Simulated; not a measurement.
**Magnetic state of hypothetical KMn2S2 from several starts**

Wanted: the moments of hypothetical KMn2S2 and the energy of each order that was tried.

Method: PBE with U = 4 eV on Mn d; plane-wave spin-polarised DFT, collinear, default PAW files, relaxation of atoms and cell.

This is a report of a sequence of runs, with most program output left out.

## 1. Set-up

The structure is tetragonal, space group I4/mmm (No. 139). Conventional cell: a = 3.911 Å, b = 3.911 Å, c = 13.385 Å, α = 90.00°, β = 90.00°, γ = 90.00°. Nearest to K lie 8 S at 3.42 Å. Mn has 4 S at 2.36 Å nearest. Nearest to S lie 4 Mn at 2.36 Å and 4 K at 3.42 Å. invented: KCo2Se2 (I4/mmm) with Mn for Co, S for Se. Farther neighbours and most contacts between anions are not listed.

## 2. Coarse relaxation

Cell and atoms are relaxed together, until forces and stress fall under their thresholds.

The input, input.yaml:

```yaml
crystal:
  lattice:
    - [-1.955372, 1.955372, 6.692744]
    - [1.955372, -1.955372, 6.692744]
    - [1.955372, 1.955372, -6.692744]
  atoms:
    - { symbol: K, position: [0.0, 0.0, 0.0] }
    - { symbol: Mn, position: [0.25, 0.75, 0.5], spin: 4.5 }
    - { symbol: Mn, position: [0.75, 0.25, 0.5], spin: 4.5 }
    - { symbol: S, position: [0.349074, 0.349074, 0.0] }
    - { symbol: S, position: [0.650926, 0.650926, 0.0] }
magnetization:
  spin_polarized: true
kpoints:
  mp_grid: { grid: [8, 8, 8] }
hamiltonian:
  xc: pbe
  hubbard: { sites: [{ species: Mn, l: d, u_eff: 4.0 }] }
scf:
  occupations: { method: fermi_dirac, width: 0.05 }
  lower_state_search: "off"
relax:
  adjacent_minimum: "off"
  f_tol: 0.05
  max_steps: 40
  cell: { stress_tol: 0.5 }
```

Started as:

```console
$ dft run input.yaml --threads 2 --pin off --max-ram 5120MiB --backend cpu --events-out ev --progress --plain --runs-dir out
```

Run time: 64 s. Hardware: 2 threads of Arm Neoverse V2, shared host; peak memory 0.79 GiB; 2.1 min of CPU time.

Step by step:

| step | energy less that of the first step (eV) | largest force component (eV/Å) | pressure (GPa) | volume (Å³) |
| --- | --- | --- | --- | --- |
| 1 | 0.0000 | 1.9238 | 11.75 | 102.36 |
| 2 | -0.5499 | 0.7204 | 4.10 | 110.60 |
| 3 | -0.6509 | 0.2109 | 1.12 | 115.86 |
| 4 | -0.6616 | 0.0186 | -0.06 | 118.57 |
| 5* | -0.6655 | 0.0189 | -0.03 | 118.57 |

Relaxation steps marked * repeat the geometry before them on a plane-wave basis chosen anew for their cell, so energy and pressure can jump there.

The run keeps the 16 symmetry operations that it works with, so distortions that break them were not tested.

| conventional cell, symmetrised | before | after | change |
| --- | --- | --- | --- |
| a (Å) | 3.911 | 4.168 | +6.6 % |
| b (Å) | 3.911 | 4.168 | +6.6 % |
| c (Å) | 13.385 | 13.654 | +2.0 % |
| volume (Å³/atom) | 20.47 | 23.71 | +15.8 % |

The atoms that moved most (Å, as changes of fractional coordinates times the final cell):

| atom | dx | dy | dz | length |
| --- | --- | --- | --- | --- |
| S4 | 0.000 | 0.000 | 0.071 | 0.071 |
| S5 | 0.000 | 0.000 | -0.071 | 0.071 |

The relaxed structure:

```xyz
5
Lattice="-2.0838 2.0838 6.8271 2.0838 -2.0838 6.8271 2.0838 2.0838 -6.8271" Properties=species:S:1:pos:R:3 pbc="T T T"
K     0.0000    0.0000    0.0000
Mn    2.0838    0.0000    3.4135
Mn    0.0000    2.0838    3.4135
S     0.0000    0.0000    4.8378
S     0.0000    0.0000    8.8164
```

The relaxation ends with a largest force component of 0.019 eV/Å and a pressure of -0.03 GPa.

## 3. Relaxing the structure

This relaxation starts from the cell in which the run before ended, with a plane-wave basis chosen for that cell.

input.yaml, the sections that differ from step 2:

```yaml
crystal:
  lattice:
    - [-2.08376447, 2.08376447, 6.82708364]
    - [2.08376447, -2.08376447, 6.82708364]
    - [2.08376447, 2.08376447, -6.82708364]
  atoms:
    - { symbol: K, position: [0.0, 0.0, 0.0] }
    - { symbol: Mn, position: [0.25, 0.75, 0.5], spin: 4.5 }
    - { symbol: Mn, position: [0.75, 0.25, 0.5], spin: 4.5 }
    - { symbol: S, position: [0.35430808, 0.35430808, 0.0] }
    - { symbol: S, position: [0.64569192, 0.64569192, 0.0] }
kpoints:
  mp_grid: { grid: [10, 10, 10] }
relax:
  adjacent_minimum: "off"
  f_tol: 0.01
  max_steps: 60
  cell: {}
# magnetization, hamiltonian, scf: as in step 2
```

It took 71 s on 2 threads; peak memory 1.1 GiB; 2.3 min of CPU time.

Little changed from the start: no atom moved by 0.005 Å and no cell edge by 0.1 %.

## 4. Order 1, typed as ferro ++

The first start has every moment pointing the same way.

The input, input.yaml:

```yaml
crystal:
  lattice:
    - [-2.08443629, 2.08443629, 6.82510404]
    - [2.08443629, -2.08443629, 6.82510404]
    - [2.08443629, 2.08443629, -6.82510404]
  atoms:
    - { symbol: K, position: [0.0, 0.0, 0.0] }
    - { symbol: Mn, position: [0.25, 0.75, 0.5], spin: 4.5 }
    - { symbol: Mn, position: [0.75, 0.25, 0.5], spin: 4.5 }
    - { symbol: S, position: [0.35415069, 0.35415069, 0.0] }
    - { symbol: S, position: [0.64584931, 0.64584931, 0.0] }
magnetization:
  spin_polarized: true
kpoints:
  mp_grid: { grid: [10, 10, 10] }
hamiltonian:
  xc: pbe
  hubbard: { sites: [{ species: Mn, l: d, u_eff: 4.0 }] }
scf:
  occupations: { method: fermi_dirac, width: 0.05 }
checkpoint:
  write: ground.run
  compress: false
  write_wavefunctions: false
  write_every: 100000
output:
  write_density: true
  write_potential: true
  elf: true
  volumetric_format: npy
```

Run time: 5.2 min. Hardware: 2 threads; peak memory 2.2 GiB; 10 min of CPU time.

Site moment by atom:

| atom | site moment (μB) |
| --- | --- |
| K1 | 0.01 |
| Mn2 | 4.25 |
| Mn3 | 3.75 |
| S4 | 0.05 |
| S5 | 0.05 |

The run ends ferromagnetic, with moments up to 4.25 μB.

Spin density in the ac plane of the conventional cell at fractional y = 0.000, with atoms of K and Mn and S within 0.2 Å of it.

Values in e/Å³, 24 rows by 14 columns, each cell a mean:
```
0.0 0.0 0.0 0.0 0.0 0.0 0.0 0.0 0.0 0.0 0.0 0.0 0.0 0.0
0.0 0.0 0.0 0.0 0.0 0.0 0.0 0.0 0.0 0.0 0.0 0.0 0.0 0.0
0.0 0.0 0.0 0.0 0.0 0.0 0.0 0.0 0.0 0.0 0.0 0.0 0.0 0.0
0.0 0.0 0.0 0.0 0.0 0.0 0.1 0.1 0.1 0.0 0.0 0.0 0.0 0.0
0.0 0.0 0.0 0.1 0.1 0.3 0.6 0.7 0.4 0.2 0.1 0.0 0.0 0.0
0.0 0.0 0.0 0.1 0.4 1.4 4.0 5.4 2.6 0.8 0.2 0.1 0.0 0.0
0.0 0.0 0.0 0.1 0.3 1.0 2.9 3.8 1.9 0.6 0.1 0.0 0.0 0.0
0.0 0.0 0.0 0.0 0.1 0.1 0.3 0.3 0.2 0.1 0.0 0.0 0.0 0.0
0.0 0.0 0.0 0.0 0.0 0.0 0.0 0.0 0.0 0.0 0.0 0.0 0.0 0.0
0.0 0.0 0.0 0.0 0.0 0.0 0.0 0.0 0.0 0.0 0.0 0.0 0.0 0.0
0.0 0.0 0.0 0.0 0.0 0.0 0.0 0.0 0.0 0.0 0.0 0.0 0.0 0.0
0.0 0.0 0.0 0.0 0.0 0.0 0.0 0.0 0.0 0.0 0.0 0.0 0.0 0.0
0.0 0.0 0.0 0.0 0.0 0.0 0.0 0.0 0.0 0.0 0.0 0.0 0.0 0.0
0.0 0.0 0.0 0.0 0.0 0.0 0.0 0.0 0.0 0.0 0.0 0.0 0.0 0.0
0.0 0.0 0.0 0.0 0.0 0.0 0.0 0.0 0.0 0.0 0.0 0.0 0.0 0.0
0.0 0.0 0.0 0.0 0.0 0.0 0.0 0.1 0.0 0.0 0.0 0.0 0.0 0.0
0.0 0.0 0.0 0.0 0.1 0.3 0.6 0.7 0.4 0.2 0.0 0.0 0.0 0.0
0.0 0.0 0.0 0.1 0.3 1.5 4.6 6.0 3.0 0.8 0.2 0.0 0.0 0.0
0.0 0.0 0.0 0.1 0.3 1.1 3.1 4.1 2.1 0.6 0.2 0.0 0.0 0.0
0.0 0.0 0.0 0.0 0.1 0.2 0.3 0.3 0.2 0.1 0.1 0.0 0.0 0.0
0.0 0.0 0.0 0.0 0.0 0.0 0.0 0.0 0.0 0.0 0.0 0.0 0.0 0.0
0.0 0.0 0.0 0.0 0.0 0.0 0.0 0.0 0.0 0.0 0.0 0.0 0.0 0.0
0.0 0.0 0.0 0.0 0.0 0.0 0.0 0.0 0.0 0.0 0.0 0.0 0.0 0.0
0.0 0.0 0.0 0.0 0.0 0.0 0.0 0.0 0.0 0.0 0.0 0.0 0.0 0.0
```
Columns run along a (4.2 Å), rows up along c (13.7 Å), edges of the conventional cell, whose origin can differ from the input's. Atoms in or near the plane, at fractional coordinates: K at (0.00, 0.00), Mn at (0.50, 0.25), Mn at (0.50, 0.75), S at (0.00, 0.35), S at (0.00, 0.65).

Valence density in the ac plane of the conventional cell at fractional y = 0.000, with atoms of K and Mn and S within 0.2 Å of it. It is the smooth field of the valence electrons, not physical close to the nuclei.

Ten steps, logarithmic in the rise over the least value, from '0' (0 e/Å³) to '9' (19 e/Å³), each cell a mean:
```
65420000001356
32100000000123
00000000000000
00000000000000
00001345421000
00113799852100
22213689742122
33322223212333
23321100012343
33321000001233
11100000000011
00000000000000
00000000000000
22110000000122
33321000001233
23331100112343
33322345422233
21113799852111
00013689742100
00001123210000
00000000000000
00000000000000
44210000000134
66420000001356
```
Columns run along a (4.2 Å), rows up along c (13.7 Å), edges of the conventional cell, whose origin can differ from the input's. Atoms in or near the plane, at fractional coordinates: K at (0.00, 0.00), Mn at (0.50, 0.25), Mn at (0.50, 0.75), S at (0.00, 0.35), S at (0.00, 0.65).

ELF in the ac plane of the conventional cell at fractional y = 0.000, with atoms of K and Mn and S within 0.2 Å of it. It is the smooth field of the valence electrons, not physical close to the nuclei.

Values, 24 rows by 14 columns, each cell a mean:
```
0.78 0.84 0.83 0.62 0.23 0.03 0.01 0.01 0.01 0.09 0.41 0.75 0.85 0.81
0.70 0.62 0.44 0.19 0.04 0.02 0.02 0.03 0.02 0.02 0.09 0.30 0.54 0.67
0.10 0.07 0.04 0.03 0.04 0.06 0.07 0.08 0.07 0.05 0.04 0.03 0.05 0.09
0.03 0.04 0.06 0.09 0.11 0.12 0.12 0.12 0.12 0.12 0.10 0.07 0.05 0.03
0.08 0.09 0.10 0.12 0.15 0.23 0.33 0.36 0.29 0.19 0.14 0.11 0.10 0.08
0.31 0.27 0.18 0.12 0.22 0.50 0.75 0.80 0.65 0.36 0.15 0.14 0.22 0.29
0.69 0.65 0.50 0.25 0.18 0.41 0.65 0.71 0.56 0.28 0.17 0.36 0.59 0.68
0.49 0.68 0.79 0.65 0.34 0.18 0.22 0.24 0.19 0.22 0.48 0.75 0.77 0.57
0.16 0.50 0.81 0.81 0.62 0.32 0.14 0.11 0.20 0.45 0.74 0.84 0.71 0.30
0.78 0.84 0.85 0.79 0.60 0.30 0.10 0.06 0.16 0.44 0.70 0.83 0.86 0.80
0.75 0.72 0.64 0.51 0.30 0.11 0.03 0.02 0.06 0.19 0.40 0.58 0.69 0.73
0.18 0.17 0.14 0.09 0.05 0.02 0.01 0.01 0.01 0.03 0.07 0.11 0.15 0.18
0.34 0.31 0.26 0.18 0.09 0.03 0.01 0.01 0.02 0.06 0.13 0.22 0.29 0.33
0.84 0.81 0.76 0.63 0.42 0.18 0.05 0.03 0.09 0.28 0.53 0.70 0.79 0.83
0.61 0.76 0.85 0.81 0.64 0.33 0.12 0.08 0.19 0.48 0.73 0.84 0.83 0.68
0.13 0.48 0.80 0.80 0.58 0.28 0.14 0.12 0.18 0.41 0.71 0.83 0.70 0.28
0.65 0.74 0.76 0.56 0.27 0.21 0.32 0.35 0.27 0.21 0.39 0.68 0.77 0.69
0.60 0.55 0.41 0.21 0.23 0.52 0.75 0.80 0.66 0.37 0.18 0.29 0.49 0.58
0.21 0.20 0.17 0.14 0.23 0.47 0.66 0.71 0.59 0.35 0.16 0.15 0.18 0.21
0.06 0.07 0.09 0.12 0.14 0.17 0.22 0.23 0.20 0.15 0.13 0.11 0.08 0.06
0.02 0.03 0.04 0.06 0.09 0.10 0.11 0.11 0.10 0.10 0.08 0.05 0.03 0.02
0.24 0.18 0.09 0.03 0.03 0.04 0.06 0.06 0.05 0.04 0.03 0.05 0.13 0.22
0.80 0.76 0.61 0.32 0.08 0.02 0.02 0.02 0.02 0.03 0.17 0.46 0.70 0.79
0.69 0.83 0.85 0.69 0.29 0.04 0.01 0.01 0.01 0.11 0.49 0.80 0.86 0.77
```
Columns run along a (4.2 Å), rows up along c (13.7 Å), edges of the conventional cell, whose origin can differ from the input's. Atoms in or near the plane, at fractional coordinates: K at (0.00, 0.00), Mn at (0.50, 0.25), Mn at (0.50, 0.75), S at (0.00, 0.35), S at (0.00, 0.65).

## 5. Run 2 (antiferro +−)

Opposed moments come next; the k mesh has the same density, so that energies compare.

The shells start from the occupation matrices of the lowest run so far, in the hope that the orders share one orbital state.

The input, input.yaml:

```yaml
crystal:
  lattice:
    - [-2.08443629, 2.08443629, 6.82510404]
    - [2.08443629, -2.08443629, 6.82510404]
    - [2.08443629, 2.08443629, -6.82510404]
  atoms:
    - { symbol: K, position: [0.0, 0.0, 0.0] }
    - { symbol: Mn, position: [0.25, 0.75, 0.5], spin: 4.5 }
    - { symbol: Mn, position: [0.75, 0.25, 0.5], spin: -4.5 }
    - { symbol: S, position: [0.35415069, 0.35415069, 0.0] }
    - { symbol: S, position: [0.64584931, 0.64584931, 0.0] }
magnetization:
  spin_polarized: true
kpoints:
  mp_grid: { grid: [10, 10, 10] }
hamiltonian:
  xc: pbe
  hubbard:
    occupation_matrices:
      a1_more:
        matrix:
          - [0.9958, 0.0, 0.0, 0.0, 0.0]
          - [0.0, 0.9913, 0.0, 0.0, 0.0]
          - [0.0, 0.0, 0.9913, 0.0, 0.0]
          - [0.0, 0.0, 0.0, 0.9908, 0.0]
          - [0.0, 0.0, 0.0, 0.0, 0.9947]
      a1_less:
        matrix:
          - [0.0589, 0.0, 0.0, 0.0, 0.0]
          - [0.0, 0.0745, 0.0, 0.0, 0.0]
          - [0.0, 0.0, 0.0745, 0.0, 0.0]
          - [0.0, 0.0, 0.0, 0.0651, 0.0]
          - [0.0, 0.0, 0.0, 0.0, 0.1585]
      a2_more:
        matrix:
          - [0.9902, 0.0, 0.0, 0.0, 0.0]
          - [0.0, 0.9818, 0.0, 0.0, 0.0]
          - [0.0, 0.0, 0.9818, 0.0, 0.0]
          - [0.0, 0.0, 0.0, 0.9774, 0.0]
          - [0.0, 0.0, 0.0, 0.0, 0.9786]
      a2_less:
        matrix:
          - [0.0208, 0.0, 0.0, 0.0, 0.0]
          - [0.0, 0.0451, 0.0, 0.0, 0.0]
          - [0.0, 0.0, 0.0451, 0.0, 0.0]
          - [0.0, 0.0, 0.0, 0.0444, 0.0]
          - [0.0, 0.0, 0.0, 0.0, 0.698]
    sites:
      - { site: 1, l: d, u_eff: 4.0, starting_ns: [{ spin: up, occupation_matrix: a1_more }, { spin: down, occupation_matrix: a1_less }] }
      - { site: 2, l: d, u_eff: 4.0, starting_ns: [{ spin: up, occupation_matrix: a2_less }, { spin: down, occupation_matrix: a2_more }] }
scf:
  occupations: { method: fermi_dirac, width: 0.05 }
  lower_state_search: "off"
checkpoint:
  write: ground.run
  compress: false
  write_wavefunctions: false
  write_every: 100000
```

Elapsed: 57 s, on 2 threads; peak memory 0.95 GiB; 1.9 min of CPU time.

Site moment by atom:

| atom | site moment (μB) |
| --- | --- |
| K1 | 0.00 |
| Mn2 | 4.32 |
| Mn3 | -3.39 |
| S4 | 0.04 |
| S5 | 0.04 |

The run ends ferrimagnetic, with moments up to 4.32 μB, 11.6 meV an atom below the first run in free energy.

## 6. Run 3 (antiferro q=(0,0,1/2) +−+−)

Wavevectors q are in fractions of the reciprocal vectors of the first cell as typed.

To compare like with like, the orbital state of the lowest run so far is carried over.

This order needs a doubled cell of 10 atoms.

The input, input.yaml:

```yaml
crystal:
  lattice:
    - [-2.08443629, 2.08443629, 6.82510404]
    - [2.08443629, -2.08443629, 6.82510404]
    - [4.16887258, 4.16887258, -13.65020808]
  atoms:
    - { symbol: K, position: [0.0, 0.0, 0.0] }
    - { symbol: K, position: [0.0, 0.0, 0.5] }
    - { symbol: Mn, position: [0.25, 0.75, 0.25], spin: 4.5 }
    - { symbol: Mn, position: [0.25, 0.75, 0.75], spin: -4.5 }
    - { symbol: Mn, position: [0.75, 0.25, 0.25], spin: 4.5 }
    - { symbol: Mn, position: [0.75, 0.25, 0.75], spin: -4.5 }
    - { symbol: S, position: [0.35415069, 0.35415069, 0.0] }
    - { symbol: S, position: [0.35415069, 0.35415069, 0.5] }
    - { symbol: S, position: [0.64584931, 0.64584931, 0.0] }
    - { symbol: S, position: [0.64584931, 0.64584931, 0.5] }
magnetization:
  spin_polarized: true
kpoints:
  mp_grid: { grid: [10, 10, 5] }
hamiltonian:
  xc: pbe
  hubbard:
    occupation_matrices:
      a1_more:
        matrix:
          - [0.9963, 0.0, 0.0, 0.0, 0.0]
          - [0.0, 0.9914, 0.0, 0.0, 0.0]
          - [0.0, 0.0, 0.9914, 0.0, 0.0]
          - [0.0, 0.0, 0.0, 0.9913, 0.0]
          - [0.0, 0.0, 0.0, 0.0, 0.9932]
      a1_less:
        matrix:
          - [0.0447, 0.0, 0.0, 0.0, 0.0]
          - [0.0, 0.08, 0.0, 0.0, 0.0]
          - [0.0, 0.0, 0.08, 0.0, 0.0]
          - [0.0, 0.0, 0.0, 0.0786, 0.0]
          - [0.0, 0.0, 0.0, 0.0, 0.0885]
      a2_more:
        matrix:
          - [0.9802, 0.0, 0.0, 0.0, 0.0]
          - [0.0, 0.9678, 0.0, 0.0, 0.0]
          - [0.0, 0.0, 0.9678, 0.0, 0.0]
          - [0.0, 0.0, 0.0, 0.9656, 0.0]
          - [0.0, 0.0, 0.0, 0.0, 0.9229]
      a2_less:
        matrix:
          - [0.0252, 0.0, 0.0, 0.0, 0.0]
          - [0.0, 0.0475, 0.0, 0.0, 0.0]
          - [0.0, 0.0, 0.0475, 0.0, 0.0]
          - [0.0, 0.0, 0.0, 0.0442, 0.0]
          - [0.0, 0.0, 0.0, 0.0, 0.9033]
    sites:
      - { site: 2, l: d, u_eff: 4.0, starting_ns: [{ spin: up, occupation_matrix: a1_more }, { spin: down, occupation_matrix: a1_less }] }
      - { site: 3, l: d, u_eff: 4.0, starting_ns: [{ spin: up, occupation_matrix: a1_less }, { spin: down, occupation_matrix: a1_more }] }
      - { site: 4, l: d, u_eff: 4.0, starting_ns: [{ spin: up, occupation_matrix: a2_more }, { spin: down, occupation_matrix: a2_less }] }
      - { site: 5, l: d, u_eff: 4.0, starting_ns: [{ spin: up, occupation_matrix: a2_less }, { spin: down, occupation_matrix: a2_more }] }
scf:
  occupations: { method: fermi_dirac, width: 0.05 }
  lower_state_search: "off"
checkpoint:
  write: ground.run
  compress: false
  write_wavefunctions: false
  write_every: 100000
```

It took 2.5 min on 2 threads; peak memory 2.2 GiB.

Site moment by atom:

| atom | site moment (μB) |
| --- | --- |
| K1 | 0.00 |
| K2 | 0.00 |
| Mn3 | 4.23 |
| Mn4 | -4.23 |
| Mn5 | 3.59 |
| Mn6 | -3.59 |
| S7 | 0.00 |
| S8 | 0.00 |
| S9 | 0.00 |
| S10 | 0.00 |

The program warns that the typed orbital occupations were not kept in this run.

The run ends antiferromagnetic, with moments up to 4.23 μB, 28.6 meV an atom below the first run in free energy.

## 7. Order 4, typed as antiferro q=(0,1/2,0) +−+−

To compare like with like, the orbital state of the lowest run so far is carried over.

The cell is doubled to 10 atoms to hold this order.

This run holds the same structure in another cell (b 7.435 → 14.869 Å, c 14.869 → 7.435 Å).

The input, input.yaml:

```yaml
crystal:
  lattice:
    - [-2.08443629, 2.08443629, 6.82510404]
    - [4.16887258, -4.16887258, 13.65020808]
    - [2.08443629, 2.08443629, -6.82510404]
  atoms:
    - { symbol: K, position: [0.0, 0.0, 0.0] }
    - { symbol: K, position: [0.0, 0.5, 0.0] }
    - { symbol: Mn, position: [0.25, 0.375, 0.5], spin: 4.5 }
    - { symbol: Mn, position: [0.25, 0.875, 0.5], spin: -4.5 }
    - { symbol: Mn, position: [0.75, 0.125, 0.5], spin: 4.5 }
    - { symbol: Mn, position: [0.75, 0.625, 0.5], spin: -4.5 }
    - { symbol: S, position: [0.35415069, 0.177075345, 0.0] }
    - { symbol: S, position: [0.35415069, 0.677075345, 0.0] }
    - { symbol: S, position: [0.64584931, 0.322924655, 0.0] }
    - { symbol: S, position: [0.64584931, 0.822924655, 0.0] }
magnetization:
  spin_polarized: true
kpoints:
  mp_grid: { grid: [10, 5, 10] }
hamiltonian:
  xc: pbe
  hubbard:
    occupation_matrices:
      a1_more:
        matrix:
          - [0.9949, 0.0, 0.0, 0.0, 0.0011]
          - [0.0, 0.9891, 0.0003, 0.0, 0.0]
          - [0.0, 0.0003, 0.9891, 0.0, 0.0]
          - [0.0, 0.0, 0.0, 0.9906, 0.0]
          - [0.0011, 0.0, 0.0, 0.0, 0.9916]
      a1_less:
        matrix:
          - [0.0747, 0.0, 0.0, 0.0, 0.0419]
          - [0.0, 0.0863, 0.0123, 0.0, 0.0]
          - [0.0, 0.0123, 0.0863, 0.0, 0.0]
          - [0.0, 0.0, 0.0, 0.0716, 0.0]
          - [0.0419, 0.0, 0.0, 0.0, 0.1293]
      a2_more:
        matrix:
          - [0.9867, 0.0, 0.0, 0.0, 0.0017]
          - [0.0, 0.9738, 0.0039, 0.0, 0.0]
          - [0.0, 0.0039, 0.9738, 0.0, 0.0]
          - [0.0, 0.0, 0.0, 0.9736, 0.0]
          - [0.0017, 0.0, 0.0, 0.0, 0.959]
      a2_less:
        matrix:
          - [0.1047, 0.0, 0.0, 0.0, 0.2234]
          - [0.0, 0.0479, -0.0006, 0.0, 0.0]
          - [0.0, -0.0006, 0.0479, 0.0, 0.0]
          - [0.0, 0.0, 0.0, 0.047, 0.0]
          - [0.2234, 0.0, 0.0, 0.0, 0.6969]
    sites:
      - { site: 2, l: d, u_eff: 4.0, starting_ns: [{ spin: up, occupation_matrix: a1_more }, { spin: down, occupation_matrix: a1_less }] }
      - { site: 3, l: d, u_eff: 4.0, starting_ns: [{ spin: up, occupation_matrix: a1_less }, { spin: down, occupation_matrix: a1_more }] }
      - { site: 4, l: d, u_eff: 4.0, starting_ns: [{ spin: up, occupation_matrix: a2_more }, { spin: down, occupation_matrix: a2_less }] }
      - { site: 5, l: d, u_eff: 4.0, starting_ns: [{ spin: up, occupation_matrix: a2_less }, { spin: down, occupation_matrix: a2_more }] }
scf:
  occupations: { method: fermi_dirac, width: 0.05 }
  lower_state_search: "off"
checkpoint:
  write: ground.run
  compress: false
  write_wavefunctions: false
  write_every: 100000
```

The job ended after 4.6 min (2 threads; peak memory 4.5 GiB).

Residual by cycle:

cycle, log10 residual and a bar from the least value:
```
        1        1.2 ##############################
        2        0.3 #########################
        3       -0.2 ######################
        5       -1.6 ##############
        6       -2.9 #######
        7       -2.9 #######
        8       -2.3 ###########
        9       -1.9 ############
       10       -2.6 #########
       12       -2.5 #########
       13       -3.1 ######
       14       -4.1
```

The run was cut off at its time limit.

After 14 cycles the residual stands at 7.2e-5.

The program's message: “Error: SIGTERM received: cancelled by the caller after 14 completed SCF iterations”

(Part 1 of 2 ends here.)

[Logs and program files are shortened in this print: banners, set-up blocks, solver, clock and traceback lines can be left out without a mark of their own.]

[Logs are printed without paths, hosts, clocks, repeated set-up lines and the standing remarks that a program may print on its own settings, such as how far it seeks lower states.]

[Hosts, paths, dates, database ids (printed as entryN), source tags and the programs' standing remarks are cut or masked in the printed files.]

[Where a cell is said to come from a database of computed structures, the database is the Materials Project.]
